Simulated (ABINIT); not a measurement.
**Beyond one shot: AgBr (F-43m)**

How far does self-consistency move the gap of AgBr (F-43m)?

Main program and level: ABINIT 10.8.3; LDA and many-body steps on it, plane waves.

Report form: the programs' logs are mostly left out.

## (1) Starting point

Symmetry: F-43m, No. 216, cubic system. The conventional cell has a = 6.240 Å, b = 6.240 Å, c = 6.240 Å, α = 90.00°, β = 90.00°, γ = 90.00°. Nearest to Ag lie 4 Br at 2.70 Å. Nearest to Br lie 4 Ag at 2.70 Å. Farther neighbours and most contacts between anions are not listed.

As a file:

```cif
data_structure
_symmetry_space_group_name_H-M 'F-43m'
_symmetry_Int_Tables_number 216
_cell_length_a 6.2398
_cell_length_b 6.2398
_cell_length_c 6.2398
_cell_angle_alpha 90.000
_cell_angle_beta 90.000
_cell_angle_gamma 90.000
_cell_volume 242.95
loop_
_atom_site_label
_atom_site_type_symbol
_atom_site_symmetry_multiplicity
_atom_site_Wyckoff_symbol
_atom_site_fract_x
_atom_site_fract_y
_atom_site_fract_z
_atom_site_occupancy
Ag1 Ag 4 a 0.00000 0.00000 0.00000 1
Br1 Br 4 c 0.25000 0.25000 0.25000 1
```

The cell and positions are those that the Materials Project relaxed with its own functionals (PBE, PBE+U or r2SCAN), kept fixed. This is not the form that AgBr usually takes at ambient conditions.

## (2) Empty states on the mesh, 4×4×4 mesh, 75 bands

This step: ABINIT 10.8.3; DFT, LDA, plane waves, norm-conserving pseudopotentials.

The sums over transitions need many empty states on a uniform mesh; this step solves for them.

File run.abi:

```
acell 3*1.0 Angstrom
rprim 
  -0.000000000000 3.119896340000 3.119896340000
  3.119896340000 -0.000000000000 3.119896340000
  3.119896340000 3.119896340000 -0.000000000000
ntypat 2
znucl 47 35
natom 2
typat 1 2
xred 
  0.000000000000 0.000000000000 0.000000000000
  0.750000000000 0.750000000000 0.750000000000
pp_dirpath "pseudos"
pseudos "Ag.upf, Br.upf"
ecut 39
ngkpt 4 4 4
nshiftk 1
shiftk 0 0 0
kptopt 1
chksymbreak 0
iscf -2
irdden 1
istwfk *1
nband 75
nbdbuf 6
tolwfr 1e-09
nstep 60
prtvol 0
indata_prefix "in"
outdata_prefix "out"
tmpdata_prefix "tmp"
```

On the command line:

```console
OMP_NUM_THREADS=1 mpirun -n 8 abinit run.abi > log
```

The job ended after 12 s (8 MPI ranks of Arm Neoverse V1, shared host; peak memory 0.57 GiB; 92 s of CPU time).

This step gave:

```yaml
gap: 0.7856 eV
k_of_the_valence_top: 0, 0, 0
k_of_the_conduction_bottom: 0, 0, 0
least_direct_gap: 0.7856 eV
k_points_computed: 8
lowest_point_of_the_top_converged_band_above_the_valence_top: 49.76 eV
```

On this mesh the gap is 0.786 eV.

The density comes from a self-consistent run that is not shown.

## (3) Screening, 4×4×4 mesh, 69 bands, screening to 106.1 eV

The RPA dielectric matrix is built and inverted for each q.

This step: RPA screening on LDA, plane waves, norm-conserving pseudopotentials.

Changes to run.abi since step 2:

```diff
@@ -20,10 +20,11 @@
 chksymbreak 0
-iscf -2
-irdden 1
 istwfk *1
-nband 75
-nbdbuf 6
-tolwfr 1e-09
-nstep 60
-prtvol 0
+occopt 1
+irdwfk 1
+optdriver 3
+nband 69
+ecuteps 3.9
+inclvkb 2
+awtr 1
+symchi 1
 indata_prefix "in"
```

The job ended after 12 s (8 MPI ranks; peak memory 1.4 GiB).

Numbers from this step:

```
ε∞ with local fields, on this mesh, along the program's q direction : 10.80
the same without local fields                                       : 11.32
plasma frequency                                                    : 24.30 eV
plane waves in the screening matrix                                 : 169
```

Local fields lower ε∞ by 5 %.

## (4) G0W0

The self-energy is evaluated for the states that the input lists, and the levels follow from it, in one-shot runs by the linearised quasiparticle equation.

This step: G0W0 on LDA, plane waves, norm-conserving pseudopotentials.

Changes to run.abi since step 3:

```diff
@@ -23,8 +23,15 @@
 irdwfk 1
-optdriver 3
+optdriver 4
 nband 69
+gwcalctyp 0
+ecutsigx 39
+symsigma 1
+nkptgw 1
+kptgw 
+  0.0000000000 0.0000000000 0.0000000000
+bdgw 
+  11 17
 ecuteps 3.9
-inclvkb 2
-awtr 1
-symchi 1
+irdscr 1
+ppmodel 1
 indata_prefix "in"
```

Run time: 3.6 s. Hardware: 8 MPI ranks; peak memory 1 GiB.

Numbers from this step:

```
G0W0 gap on the points computed              : 2.060 eV
starting gap on the mesh                     : 0.7856 eV
k of the valence top                         : 0, 0, 0
k of the conduction bottom                   : 0, 0, 0
Z at the valence top                         : 0.782
Z at the conduction bottom                   : 0.82
least direct G0W0 gap on the computed points : 2.060 eV
```

The gap on the mesh goes from 0.79 eV to 2.06 eV, a correction of +1.27 eV.

## (5) evGW0, cycle 1

This step: evGW0 on LDA, plane waves, norm-conserving pseudopotentials.

Changes to run.abi since step 4:

```diff
@@ -25,10 +25,24 @@
 nband 69
-gwcalctyp 0
+gwcalctyp 10
 ecutsigx 39
 symsigma 1
-nkptgw 1
+nkptgw 8
 kptgw 
   0.0000000000 0.0000000000 0.0000000000
+  0.2500000000 0.0000000000 0.0000000000
+  0.5000000000 0.0000000000 0.0000000000
+  0.2500000000 0.2500000000 0.0000000000
+  0.5000000000 0.2500000000 0.0000000000
+  -0.2500000000 0.2500000000 0.0000000000
+  0.5000000000 0.5000000000 0.0000000000
+  -0.2500000000 0.5000000000 0.2500000000
 bdgw 
-  11 17
+  6 20
+  6 20
+  6 20
+  6 20
+  6 20
+  6 20
+  6 20
+  6 20
 ecuteps 3.9
```

Run time: 49 s. Hardware: 8 MPI ranks; peak memory 3 GiB; 6.5 min of CPU time.

This step gave:

```yaml
quasiparticle_gap_on_the_mesh: 2.373 eV
gap_of_the_density_functional_on_the_mesh: 0.7856 eV
k_of_the_valence_top: 0, 0, 0
k_of_the_conduction_bottom: 0, 0, 0
z_at_the_valence_top: 0.782
z_at_the_conduction_bottom: 0.82
least_direct_quasiparticle_gap_on_the_computed_points: 2.373 eV
```

Against G0W0 in ABINIT (4×4×4 mesh, 69 bands, screening to 106.1 eV, Godby-Needs plasmon pole), the gap moves by +0.313 eV. This first cycle still uses the starting levels; it takes the full correction, at all points of the mesh, and its linearised value is 2.060 eV.

## (6) evGW0, cycle 2

The corrected levels of the last cycle go back in.

Changes to run.abi since step 5:

```diff
@@ -50,2 +50,3 @@
 ppmodel 1
+irdqps 1
 indata_prefix "in"
```

Elapsed: 50 s, on 8 MPI ranks; peak memory 3 GiB.

Numbers from this step:

* quasiparticle gap on the mesh: 2.293 eV
* gap of the density functional on the mesh: 0.7856 eV
* k of the valence top: 0, 0, 0
* k of the conduction bottom: 0, 0, 0
* least direct quasiparticle gap on the computed points: 2.293 eV

Against the cycle before, the gap moves by −0.080 eV.

## (7) evGW0, cycle 3

run.abi is that of step 6.

It took 49 s on 8 MPI ranks; peak memory 3 GiB; 6.5 min of CPU time.

Numbers from this step:

| Property | Result |
| --- | --- |
| quasiparticle gap on the mesh | 2.295 eV |
| gap of the density functional on the mesh | 0.7856 eV |
| k of the valence top | 0, 0, 0 |
| k of the conduction bottom | 0, 0, 0 |
| least direct quasiparticle gap on the computed points | 2.295 eV |

Against the cycle before, the gap moves by +0.002 eV.

## (8) Screening, 4×4×4 mesh, 69 bands, screening to 106.1 eV

This step: RPA screening on LDA, plane waves, norm-conserving pseudopotentials.

File run.abi:

```
acell 3*1.0 Angstrom
rprim 
  -0.000000000000 3.119896340000 3.119896340000
  3.119896340000 -0.000000000000 3.119896340000
  3.119896340000 3.119896340000 -0.000000000000
ntypat 2
znucl 47 35
natom 2
typat 1 2
xred 
  0.000000000000 0.000000000000 0.000000000000
  0.750000000000 0.750000000000 0.750000000000
pp_dirpath "pseudos"
pseudos "Ag.upf, Br.upf"
ecut 39
ngkpt 4 4 4
nshiftk 1
shiftk 0 0 0
kptopt 1
chksymbreak 0
istwfk *1
occopt 1
irdwfk 1
optdriver 3
nband 69
ecuteps 3.9
inclvkb 2
awtr 1
symchi 1
gwcalctyp 10
mbpt_sciss 1.737 eV
nqptdm 1
qptdm 
  0 0 0
indata_prefix "in"
outdata_prefix "out"
tmpdata_prefix "tmp"
```

Wall time 4.2 s (8 MPI ranks); peak memory 1.1 GiB.

This step gave:

* ε∞ with local fields, on this mesh, along the program's q direction: 5.654
* the same without local fields: 6.049
* plasma frequency: 24.30 eV
* plane waves in the screening matrix: 169

This screening uses the functional's bands under a rigid shift, the mean opening of the cycle before.

## (9) Screening, 4×4×4 mesh, 69 bands, screening to 106.1 eV

This step: RPA screening on LDA from quasiparticle energies, plane waves, norm-conserving pseudopotentials.

Changes to run.abi since step 8:

```diff
@@ -29,7 +29,13 @@
 symchi 1
+irdqps 1
 gwcalctyp 10
-mbpt_sciss 1.737 eV
-nqptdm 1
+nqptdm 7
 qptdm 
-  0 0 0
+  0.2500000000 0.0000000000 0.0000000000
+  0.5000000000 0.0000000000 0.0000000000
+  0.2500000000 0.2500000000 0.0000000000
+  0.5000000000 0.2500000000 0.0000000000
+  -0.2500000000 0.2500000000 0.0000000000
+  0.5000000000 0.5000000000 0.0000000000
+  -0.2500000000 0.5000000000 0.2500000000
 indata_prefix "in"
```

File mrgscr.stdin:

```
2
merged
q0_SCR
out_SCR
1
```

On the command line:

```console
OMP_NUM_THREADS=1 mpirun -n 8 abinit run.abi > log; mrgscr < mrgscr.stdin
```

It took 11 s on 8 MPI ranks; peak memory 1.3 GiB.

Numbers from this step:

* plasma frequency: 24.30 eV
* plane waves in the screening matrix: 169

This screening reads the quasiparticle levels of the cycle before.

## (10) evGW, cycle 1

This step: evGW on LDA, plane waves, norm-conserving pseudopotentials.

Changes to run.abi since step 9:

```diff
@@ -23,12 +23,10 @@
 irdwfk 1
-optdriver 3
+optdriver 4
 nband 69
-ecuteps 3.9
-inclvkb 2
-awtr 1
-symchi 1
-irdqps 1
 gwcalctyp 10
-nqptdm 7
-qptdm 
+ecutsigx 39
+symsigma 1
+nkptgw 8
+kptgw 
+  0.0000000000 0.0000000000 0.0000000000
   0.2500000000 0.0000000000 0.0000000000
@@ -40,2 +38,15 @@
   -0.2500000000 0.5000000000 0.2500000000
+bdgw 
+  6 20
+  6 20
+  6 20
+  6 20
+  6 20
+  6 20
+  6 20
+  6 20
+ecuteps 3.9
+irdscr 1
+ppmodel 1
+irdqps 1
 indata_prefix "in"
```

On the command line:

```console
OMP_NUM_THREADS=1 mpirun -n 8 abinit run.abi > log
```

It took 49 s on 8 MPI ranks; peak memory 3 GiB.

This step gave:

```
quasiparticle gap on the mesh                         : 2.758 eV
gap of the density functional on the mesh             : 0.7856 eV
k of the valence top                                  : 0, 0, 0
k of the conduction bottom                            : 0, 0, 0
least direct quasiparticle gap on the computed points : 2.758 eV
```

Against G0W0 in ABINIT (4×4×4 mesh, 69 bands, screening to 106.1 eV, Godby-Needs plasmon pole), the gap moves by +0.698 eV.

## (11) Screening, 4×4×4 mesh, 69 bands, screening to 106.1 eV

This step: RPA screening on LDA, plane waves, norm-conserving pseudopotentials.

File run.abi:

```
acell 3*1.0 Angstrom
rprim 
  -0.000000000000 3.119896340000 3.119896340000
  3.119896340000 -0.000000000000 3.119896340000
  3.119896340000 3.119896340000 -0.000000000000
ntypat 2
znucl 47 35
natom 2
typat 1 2
xred 
  0.000000000000 0.000000000000 0.000000000000
  0.750000000000 0.750000000000 0.750000000000
pp_dirpath "pseudos"
pseudos "Ag.upf, Br.upf"
ecut 39
ngkpt 4 4 4
nshiftk 1
shiftk 0 0 0
kptopt 1
chksymbreak 0
istwfk *1
occopt 1
irdwfk 1
optdriver 3
nband 69
ecuteps 3.9
inclvkb 2
awtr 1
symchi 1
gwcalctyp 10
mbpt_sciss 2.247 eV
nqptdm 1
qptdm 
  0 0 0
indata_prefix "in"
outdata_prefix "out"
tmpdata_prefix "tmp"
```

Elapsed: 4 s, on 8 MPI ranks; peak memory 1.1 GiB.

Numbers from this step:

- ε∞ with local fields, on this mesh, along the program's q direction: 5.163
- the same without local fields: 5.534
- plasma frequency: 24.30 eV
- plane waves in the screening matrix: 169

This screening uses the functional's bands under a rigid shift, the mean opening of the cycle before.

## (12) Screening, 4×4×4 mesh, 69 bands, screening to 106.1 eV

This step: RPA screening on LDA from quasiparticle energies, plane waves, norm-conserving pseudopotentials.

Changes to run.abi since step 11:

```diff
@@ -29,7 +29,13 @@
 symchi 1
+irdqps 1
 gwcalctyp 10
-mbpt_sciss 2.247 eV
-nqptdm 1
+nqptdm 7
 qptdm 
-  0 0 0
+  0.2500000000 0.0000000000 0.0000000000
+  0.5000000000 0.0000000000 0.0000000000
+  0.2500000000 0.2500000000 0.0000000000
+  0.5000000000 0.2500000000 0.0000000000
+  -0.2500000000 0.2500000000 0.0000000000
+  0.5000000000 0.5000000000 0.0000000000
+  -0.2500000000 0.5000000000 0.2500000000
 indata_prefix "in"
```

mrgscr.stdin is that of step 9.

On the command line:

```console
OMP_NUM_THREADS=1 mpirun -n 8 abinit run.abi > log; mrgscr < mrgscr.stdin
```

Elapsed: 10 s, on 8 MPI ranks; peak memory 1.3 GiB.

Numbers from this step:

| Item | Value |
| --- | --- |
| plasma frequency | 24.30 eV |
| plane waves in the screening matrix | 169 |

This screening reads the quasiparticle levels of the cycle before.

## (13) evGW, cycle 2

This step: evGW on LDA, plane waves, norm-conserving pseudopotentials.

Changes to run.abi since step 12:

```diff
@@ -23,12 +23,10 @@
 irdwfk 1
-optdriver 3
+optdriver 4
 nband 69
-ecuteps 3.9
-inclvkb 2
-awtr 1
-symchi 1
-irdqps 1
 gwcalctyp 10
-nqptdm 7
-qptdm 
+ecutsigx 39
+symsigma 1
+nkptgw 8
+kptgw 
+  0.0000000000 0.0000000000 0.0000000000
   0.2500000000 0.0000000000 0.0000000000
@@ -40,2 +38,15 @@
   -0.2500000000 0.5000000000 0.2500000000
+bdgw 
+  6 20
+  6 20
+  6 20
+  6 20
+  6 20
+  6 20
+  6 20
+  6 20
+ecuteps 3.9
+irdscr 1
+ppmodel 1
+irdqps 1
 indata_prefix "in"
```

On the command line:

```console
OMP_NUM_THREADS=1 mpirun -n 8 abinit run.abi > log
```

Wall time 49 s (8 MPI ranks); peak memory 3 GiB; 6.6 min of CPU time.

Numbers from this step:

```
quasiparticle gap on the mesh                         : 2.850 eV
gap of the density functional on the mesh             : 0.7856 eV
k of the valence top                                  : 0, 0, 0
k of the conduction bottom                            : 0, 0, 0
least direct quasiparticle gap on the computed points : 2.850 eV
```

Against the cycle before, the gap moves by +0.092 eV.

## (14) Screening, 4×4×4 mesh, 69 bands, screening to 106.1 eV

This step: RPA screening on LDA, plane waves, norm-conserving pseudopotentials.

File run.abi:

```
acell 3*1.0 Angstrom
rprim 
  -0.000000000000 3.119896340000 3.119896340000
  3.119896340000 -0.000000000000 3.119896340000
  3.119896340000 3.119896340000 -0.000000000000
ntypat 2
znucl 47 35
natom 2
typat 1 2
xred 
  0.000000000000 0.000000000000 0.000000000000
  0.750000000000 0.750000000000 0.750000000000
pp_dirpath "pseudos"
pseudos "Ag.upf, Br.upf"
ecut 39
ngkpt 4 4 4
nshiftk 1
shiftk 0 0 0
kptopt 1
chksymbreak 0
istwfk *1
occopt 1
irdwfk 1
optdriver 3
nband 69
ecuteps 3.9
inclvkb 2
awtr 1
symchi 1
gwcalctyp 10
mbpt_sciss 2.348 eV
nqptdm 1
qptdm 
  0 0 0
indata_prefix "in"
outdata_prefix "out"
tmpdata_prefix "tmp"
```

It took 4.2 s on 8 MPI ranks; peak memory 1.1 GiB; 32 s of CPU time.

This step gave:

```
ε∞ with local fields, on this mesh, along the program's q direction : 5.081
the same without local fields                                       : 5.448
plasma frequency                                                    : 24.30 eV
plane waves in the screening matrix                                 : 169
```

This screening uses the functional's bands under a rigid shift, the mean opening of the cycle before.

## (15) Screening, 4×4×4 mesh, 69 bands, screening to 106.1 eV

This step: RPA screening on LDA from quasiparticle energies, plane waves, norm-conserving pseudopotentials.

Changes to run.abi since step 14:

```diff
@@ -29,7 +29,13 @@
 symchi 1
+irdqps 1
 gwcalctyp 10
-mbpt_sciss 2.348 eV
-nqptdm 1
+nqptdm 7
 qptdm 
-  0 0 0
+  0.2500000000 0.0000000000 0.0000000000
+  0.5000000000 0.0000000000 0.0000000000
+  0.2500000000 0.2500000000 0.0000000000
+  0.5000000000 0.2500000000 0.0000000000
+  -0.2500000000 0.2500000000 0.0000000000
+  0.5000000000 0.5000000000 0.0000000000
+  -0.2500000000 0.5000000000 0.2500000000
 indata_prefix "in"
```

mrgscr.stdin is that of step 12.

On the command line:

```console
OMP_NUM_THREADS=1 mpirun -n 8 abinit run.abi > log; mrgscr < mrgscr.stdin
```

Wall time 10 s (8 MPI ranks); peak memory 1.3 GiB.

Numbers from this step:

* plasma frequency: 24.30 eV
* plane waves in the screening matrix: 169

This screening reads the quasiparticle levels of the cycle before.

[end of part 1 of 2]

[Paths, hosts, dates, memory and timing lines, banners, echoed tables and standing remarks are left out of the program output.]

[Logs are printed without paths, hosts, clocks, repeated set-up lines and the standing remarks that a program may print on its own settings, such as how far it seeks lower states.]

[Runs of the session that timed out or met a known fault of the program may be left out.]

[Hosts, paths, dates, database ids (printed as entryN), source tags and the programs' standing remarks are cut or masked in the printed files.]

[G0W0 gaps are taken among the corrected bands and points alone; a level outside them can change the order at an edge.]

[Where the unnamed code stands beside ABINIT at settings called matched, ABINIT's density can come from a denser mesh and the files from another edition; pairs whose starting gaps differed by over 0.03 eV were left out, so agreement reads better than it is.]
